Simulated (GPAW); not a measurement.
# RbH (Fm-3m): dielectric function, part 2 of 2

What do local fields and a kernel do to the response of RbH (Fm-3m)?

GPAW 26.7.0; LDA and many-body steps on it, plane waves.

So far. Step 3 (RPA response): The static value is 2.78. Step 4 (ALDA response): The static value is 2.99.

The database entry behind the starting cell differs from later determinations by our own check (0.1 to 0.3 % short, probably kX units), so it need not match the best structure at ambient conditions.

### 5. RPA response, local-field cutoff (8×8×8 mesh, 73 bands, screening to 5 eV, broadening 0.2 eV)

This step: linear response, RPA, on LDA, plane waves, PAW.

The input, run.py:

```python
import json
import numpy as np
from gpaw.mpi import world
from gpaw.response.df import DielectricFunction

df = DielectricFunction('full.gpw',
    ecut=5,
    nbands=73,
    eta=0.2,
    frequencies={'type': 'nonlinear', 'domega0': 0.05, 'omega2': 10.0},
    intraband=False,
    txt='df.txt')
res = {'optical': {}, 'eels': []}
for d in 'x':
    y0, y = df.get_dielectric_function(direction=d, xc='RPA', filename=None)
    res['optical'][d] = [y0.real, y0.imag, y.real, y.imag]
res['w'] = df.get_frequencies()
for q_c in [[0.5, 0, 0]]:
    res['eels'].append(df.get_eels_spectrum(q_c=q_c, xc='RPA', filename=None))

if world.rank == 0:
    with open('result.json', 'w') as f:
        json.dump(res, f, default=lambda x: x.tolist())
```

Launch:

```sh
> mpirun -n 4 gpaw python run.py
```

Numbers of over 12 decimals in the logs are rounded to 6 here.

The log of the run:

```text
Using integrator: PointIntegrator
NonLinearFrequencyDescriptor(from 0.000 to 93.791 eV, 385 points)
Nonperiodic BCs:  [False False False]
Using integrator: PointIntegrator
NonLinearFrequencyDescriptor(from 0.000 to 93.791 eV, 385 points)
Nonperiodic BCs:  [False False False]

Calculating chi0 body with:
    Ground state adapter containing:
    Number of spins: 1
    Number of kpoints: 512
    Number of irreducible kpoints: 29
    Number of completely occupied states: 5
    Number of partially occupied states: 5
    Occupied states memory: 1.192093 M / cpu

    Linear response parametrization:
    q_c: [0.0, 0.0, 0.0]
    Number of frequency points: 385
    Planewave cutoff: 5.0
    Number of bands: 73
    Number of planewaves: 1
    Broadening (eta): 0.2
    comm.size: 4
    kncomm.size: 4
    blockcomm.size: 1

    Memory estimate of potentially large arrays:
        chi0_wGG: 0.00587463 M / cpu
Integrating chi0 body.

Symmetries of q_c:
    Direct symmetries (Uq -> q): 48
    Indirect symmetries (TUq -> q): 0
In total 48 allowed symmetries.

  [... matrices ...]
29 groups of equivalent kpoints. 94.3359375% reduction.

Integral kind: spectral function

Calculating chi0 optical extensions with:
    Ground state adapter containing:
    Number of spins: 1
    Number of kpoints: 512
    Number of irreducible kpoints: 29
    Number of completely occupied states: 5
    Number of partially occupied states: 5
    Occupied states memory: 1.192093 M / cpu

    Linear response parametrization:
    Number of frequency points: 385
    Planewave cutoff: 5.0
    Number of bands: 73
    Number of planewaves: 1
    Broadening (eta): 0.2
Integrating chi0 head and wings.

Symmetries of q_c:
    Direct symmetries (Uq -> q): 48
    Indirect symmetries (TUq -> q): 0
In total 48 allowed symmetries.

  [... matrices ...]
29 groups of equivalent kpoints. 94.3359375% reduction.

Integral kind: spectral function wings

Calculating chi0 body with:
    Ground state adapter containing:
    Number of spins: 1
    Number of kpoints: 512
    Number of irreducible kpoints: 29
    Number of completely occupied states: 5
    Number of partially occupied states: 5
    Occupied states memory: 1.192093 M / cpu

    Linear response parametrization:
    q_c: [0.5, 0.0, 0.0]
    Number of frequency points: 385
    Planewave cutoff: 5.0
    Number of bands: 73
    Number of planewaves: 2
    Broadening (eta): 0.2
    comm.size: 4
    kncomm.size: 4
    blockcomm.size: 1

    Memory estimate of potentially large arrays:
        chi0_wGG: 0.023499 M / cpu
Integrating chi0 body.

Symmetries of q_c:
    Direct symmetries (Uq -> q): 12
    Indirect symmetries (TUq -> q): 0
In total 12 allowed symmetries.

  [... matrices ...]
65 groups of equivalent kpoints. 87.3046875% reduction.

Integral kind: spectral function
```

Wall time 5.7 s (4 MPI ranks of Arm Neoverse V2, shared host); peak memory 0.85 GiB; 22 s of CPU time.

Numbers from this step:

```yaml
eps_at_zero_frequency: 3.177
the_same_without_local_fields: 3.177
```

The static value is 3.18.

The ε₂ has structure finer than the step of the table below, so its rows give means over 1 eV, whole bins alone (the curve runs from 0 to 39.8 eV). Peaks (eV: height): xx, no local fields 4.0: 2.93, 5.2: 2.59, 7.0: 2.43, 15.0: 1.74, 16.8: 1.92, 20.6: 1.74; xx, local fields 4.0: 2.93, 5.2: 2.59, 7.0: 2.43, 15.0: 1.74, 16.8: 1.92, 20.6: 1.74.

RPA, broadening 0.2 eV. Table of ε₂ by photon energy; means over each step:

| photon energy (eV) | xx, no local fields | xx, local fields |
| --- | --- | --- |
| 1 | 0.0460 | 0.0460 |
| 2 | 0.246 | 0.246 |
| 3 | 1.54 | 1.54 |
| 4 | 2.43 | 2.43 |
| 5 | 2.23 | 2.23 |
| 6 | 1.52 | 1.52 |
| 7 | 1.84 | 1.84 |
| 8 | 0.949 | 0.949 |
| 9 | 0.814 | 0.814 |
| 10 | 0.657 | 0.657 |
| 11 | 0.444 | 0.444 |
| 12 | 0.336 | 0.336 |
| 13 | 0.755 | 0.755 |
| 14 | 1.27 | 1.27 |
| 15 | 1.52 | 1.52 |
| 16 | 1.16 | 1.16 |
| 17 | 1.56 | 1.56 |
| 18 | 1.32 | 1.32 |
| 19 | 1.48 | 1.48 |
| 20 | 1.55 | 1.55 |
| 21 | 1.18 | 1.18 |
| 22 | 0.672 | 0.672 |
| 23 | 0.388 | 0.388 |
| 24 | 0.273 | 0.273 |
| 25 | 0.178 | 0.178 |
| 26 | 0.183 | 0.183 |
| 27 | 0.216 | 0.216 |
| 28 | 0.193 | 0.193 |
| 29 | 0.168 | 0.168 |
| 30 | 0.145 | 0.145 |
| 31 | 0.106 | 0.106 |
| 32 | 0.0935 | 0.0935 |
| 33 | 0.0816 | 0.0816 |
| 34 | 0.0754 | 0.0754 |
| 35 | 0.0545 | 0.0545 |
| 36 | 0.0482 | 0.0482 |
| 37 | 0.0398 | 0.0398 |
| 38 | 0.0360 | 0.0360 |
| 39 | 0.0447 | 0.0447 |

### 6. RPA response, fewer bands (8×8×8 mesh, 7 bands, screening to 50 eV, broadening 0.2 eV)

run.py: that of step 5 with these lines changed.

```diff
@@ -6,4 +6,4 @@
 df = DielectricFunction('full.gpw',
-    ecut=5,
-    nbands=73,
+    ecut=50,
+    nbands=7,
     eta=0.2,
@@ -17,3 +17,3 @@
 res['w'] = df.get_frequencies()
-for q_c in [[0.5, 0, 0]]:
+for q_c in []:
     res['eels'].append(df.get_eels_spectrum(q_c=q_c, xc='RPA', filename=None))
```

Launch:

```sh
> mpirun -n 4 gpaw python run.py
```

The log of the run:

```text
Using integrator: PointIntegrator
NonLinearFrequencyDescriptor(from 0.000 to 32.764 eV, 279 points)
Nonperiodic BCs:  [False False False]
Using integrator: PointIntegrator
NonLinearFrequencyDescriptor(from 0.000 to 32.764 eV, 279 points)
Nonperiodic BCs:  [False False False]

Calculating chi0 body with:
    Ground state adapter containing:
    Number of spins: 1
    Number of kpoints: 512
    Number of irreducible kpoints: 29
    Number of completely occupied states: 5
    Number of partially occupied states: 5
    Occupied states memory: 1.192093 M / cpu

[...]
Ground state adapter containing:
    Number of spins: 1
    Number of kpoints: 512
    Number of irreducible kpoints: 29
    Number of completely occupied states: 5
    Number of partially occupied states: 5
    Occupied states memory: 1.192093 M / cpu

    Linear response parametrization:
    Number of frequency points: 279
    Planewave cutoff: 50.0
    Number of bands: 7
    Number of planewaves: 59
    Broadening (eta): 0.2
Integrating chi0 head and wings.

Symmetries of q_c:
    Direct symmetries (Uq -> q): 48
    Indirect symmetries (TUq -> q): 0
In total 48 allowed symmetries.

  [... matrices ...]
29 groups of equivalent kpoints. 94.3359375% reduction.

Integral kind: spectral function wings
```

It took 3.1 s on 4 MPI ranks; peak memory 0.52 GiB.

Numbers from this step:

```
ε at zero frequency           : 2.264
the same without local fields : 2.396
```

### 7. RPA response, scissors (8×8×8 mesh, 73 bands, screening to 50 eV, broadening 0.2 eV)

run.py: that of step 6 with these lines changed.

```diff
@@ -7,3 +7,3 @@
     ecut=50,
-    nbands=7,
+    nbands=73,
     eta=0.2,
@@ -11,2 +11,3 @@
     intraband=False,
+    eshift=1.0,
     txt='df.txt')
```

Launch:

```sh
> mpirun -n 4 gpaw python run.py
```

The log of the run:

```text
Using integrator: PointIntegrator
NonLinearFrequencyDescriptor(from 0.000 to 93.791 eV, 385 points)
Nonperiodic BCs:  [False False False]
Using integrator: PointIntegrator
NonLinearFrequencyDescriptor(from 0.000 to 93.791 eV, 385 points)
Nonperiodic BCs:  [False False False]

Calculating chi0 body with:
    Ground state adapter containing:
    Number of spins: 1
    Number of kpoints: 512
    Number of irreducible kpoints: 29
    Number of completely occupied states: 5
    Number of partially occupied states: 5
    Occupied states memory: 1.192093 M / cpu

[...]
Ground state adapter containing:
    Number of spins: 1
    Number of kpoints: 512
    Number of irreducible kpoints: 29
    Number of completely occupied states: 5
    Number of partially occupied states: 5
    Occupied states memory: 1.192093 M / cpu

    Linear response parametrization:
    Number of frequency points: 385
    Planewave cutoff: 50.0
    Number of bands: 73
    Number of planewaves: 59
    Broadening (eta): 0.2
Integrating chi0 head and wings.

Symmetries of q_c:
    Direct symmetries (Uq -> q): 48
    Indirect symmetries (TUq -> q): 0
In total 48 allowed symmetries.

  [... matrices ...]
29 groups of equivalent kpoints. 94.3359375% reduction.

Integral kind: spectral function wings
```

The job ended after 4.7 s (4 MPI ranks; peak memory 0.95 GiB).

Numbers from this step:

```yaml
eps_at_zero_frequency: 2.531
the_same_without_local_fields: 2.856
```

The static value is 2.53.

### 8. RPA response, tetrahedron integration (8×8×8 mesh, 73 bands, screening to 50 eV, broadening 0.2 eV)

run.py: that of step 7 with these lines changed.

```diff
@@ -11,3 +11,3 @@
     intraband=False,
-    eshift=1.0,
+    integrationmode='tetrahedron integration',
     txt='df.txt')
```

Launch:

```sh
> mpirun -n 4 gpaw python run.py
```

The log of the run:

```text
Using integrator: TetrahedronIntegrator
NonLinearFrequencyDescriptor(from 0.000 to 93.791 eV, 385 points)
Nonperiodic BCs:  [False False False]
Using integrator: TetrahedronIntegrator
NonLinearFrequencyDescriptor(from 0.000 to 93.791 eV, 385 points)
Nonperiodic BCs:  [False False False]

Calculating chi0 body with:
    Ground state adapter containing:
    Number of spins: 1
    Number of kpoints: 512
    Number of irreducible kpoints: 29
    Number of completely occupied states: 5
    Number of partially occupied states: 5
    Occupied states memory: 1.192093 M / cpu

[...]
Ground state adapter containing:
    Number of spins: 1
    Number of kpoints: 512
    Number of irreducible kpoints: 29
    Number of completely occupied states: 5
    Number of partially occupied states: 5
    Occupied states memory: 1.192093 M / cpu

    Linear response parametrization:
    Number of frequency points: 385
    Planewave cutoff: 50.0
    Number of bands: 73
    Number of planewaves: 59
    Broadening (eta): 0.2
Integrating chi0 head and wings.

Symmetries of q_c:
    Direct symmetries (Uq -> q): 48
    Indirect symmetries (TUq -> q): 0
In total 48 allowed symmetries.

  [... matrices ...]
29 groups of equivalent kpoints. 94.3359375% reduction.
```

Run time: 5.9 s. Hardware: 4 MPI ranks; peak memory 1 GiB; 23 s of CPU time.

Numbers from this step:

```yaml
eps_at_zero_frequency: 2.759
the_same_without_local_fields: 3.156
```

The static value is 2.76.

The ε₂ has structure finer than the step of the table below, so its rows give means over 2 eV, whole bins alone (the curve runs from 0 to 39.8 eV). Peaks (eV: height): xx, no local fields 4.0: 2.85, 7.0: 2.27, 15.0: 1.68, 16.8: 1.88, 20.2: 1.69; xx, local fields 4.2: 2.21, 5.4: 2.11, 7.2: 1.97, 8.6: 1.25, 13.8: 0.851, 23.2: 0.855.

RPA, broadening 0.2 eV. Table of ε₂ by photon energy; means over each step:

| photon energy (eV) | xx, no local fields | xx, local fields |
| --- | --- | --- |
| 2 | 0.293 | 0.228 |
| 4 | 2.37 | 1.83 |
| 6 | 1.82 | 1.49 |
| 8 | 1.18 | 1.32 |
| 10 | 0.653 | 0.769 |
| 12 | 0.383 | 0.405 |
| 14 | 1.24 | 0.770 |
| 16 | 1.38 | 0.616 |
| 18 | 1.35 | 0.537 |
| 20 | 1.53 | 0.505 |
| 22 | 0.709 | 0.741 |
| 24 | 0.258 | 0.722 |
| 26 | 0.189 | 0.289 |
| 28 | 0.193 | 0.337 |
| 30 | 0.142 | 0.286 |
| 32 | 0.0981 | 0.252 |
| 34 | 0.0711 | 0.230 |
| 36 | 0.0469 | 0.173 |
| 38 | 0.0404 | 0.118 |

### 9. RPA response, more bands than the file holds (8×8×8 mesh, 219 bands, screening to 30 eV, broadening 0.2 eV)

run.py: that of step 8 with these lines changed.

```diff
@@ -6,4 +6,4 @@
 df = DielectricFunction('full.gpw',
-    ecut=50,
-    nbands=73,
+    ecut=30,
+    nbands=219,
     eta=0.2,
@@ -11,3 +11,2 @@
     intraband=False,
-    integrationmode='tetrahedron integration',
     txt='df.txt')
```

Launch:

```sh
> mpirun -n 4 gpaw python run.py
```

The log of the run:

```text

--- the script ended with ---
AssertionError: (219, 85)
```

Elapsed: 12 s, on 4 MPI ranks; peak memory 0.57 GiB.

The run stopped with an error after 12 s.

The fault put into this input: more bands than the file holds.

### 10. The runs together

Times are wall times on 4 MPI ranks of Arm Neoverse V2, shared host, good to a factor of about two.

| run | ε(0) | without local fields | time |
| --- | --- | --- | --- |
| RPA response | 2.78 | 3.18 | 17 s |
| ALDA response | 2.99 | 3.18 | 6.8 s |
| RPA response, local-field cutoff (8×8×8 mesh, 73 bands, screening to 5 eV, broadening 0.2 eV) | 3.18 | 3.18 | 5.7 s |
| RPA response, fewer bands (8×8×8 mesh, 7 bands, screening to 50 eV, broadening 0.2 eV) | 2.26 | 2.40 | 3.1 s |
| RPA response, scissors (8×8×8 mesh, 73 bands, screening to 50 eV, broadening 0.2 eV) | 2.53 | 2.86 | 4.7 s |
| RPA response, tetrahedron integration (8×8×8 mesh, 73 bands, screening to 50 eV, broadening 0.2 eV) | 2.76 | 3.16 | 5.9 s |

### 11. Outcome

* RPA response: ε(0) 2.78
* ALDA response: ε(0) 2.99
* RPA response, local-field cutoff (8×8×8 mesh, 73 bands, screening to 5 eV, broadening 0.2 eV): ε(0) 3.18
* RPA response, fewer bands (8×8×8 mesh, 7 bands, screening to 50 eV, broadening 0.2 eV): ε(0) 2.26
* RPA response, scissors (8×8×8 mesh, 73 bands, screening to 50 eV, broadening 0.2 eV): ε(0) 2.53
* RPA response, tetrahedron integration (8×8×8 mesh, 73 bands, screening to 50 eV, broadening 0.2 eV): ε(0) 2.76

In the optical limit the electronic ε(0) is 2.78, against 3.18 without local fields. ALDA response: ε(0) = 2.99. RPA response, local-field cutoff (8×8×8 mesh, 73 bands, screening to 5 eV, broadening 0.2 eV): ε(0) = 3.18. RPA response, fewer bands (8×8×8 mesh, 7 bands, screening to 50 eV, broadening 0.2 eV): ε(0) = 2.26. RPA response, scissors (8×8×8 mesh, 73 bands, screening to 50 eV, broadening 0.2 eV): ε(0) = 2.53. RPA response, tetrahedron integration (8×8×8 mesh, 73 bands, screening to 50 eV, broadening 0.2 eV): ε(0) = 2.76. ε(0) converges slowly with a Γ-centred mesh, and this one is not shown settled. Unless a shift is named, the levels are those of the density functional, and only a kernel with a long-range part can bind an exciton.

[Paths, hosts, dates, memory and timing lines, banners, echoed tables and standing remarks are left out of the program output.]

[Logs are printed without paths, hosts, clocks, repeated set-up lines and the standing remarks that a program may print on its own settings, such as how far it seeks lower states.]

[Runs of the session that timed out or met a known fault of the program may be left out.]

[Hosts, paths, dates, database ids (printed as entryN), source tags and the programs' standing remarks are cut or masked in the printed files.]
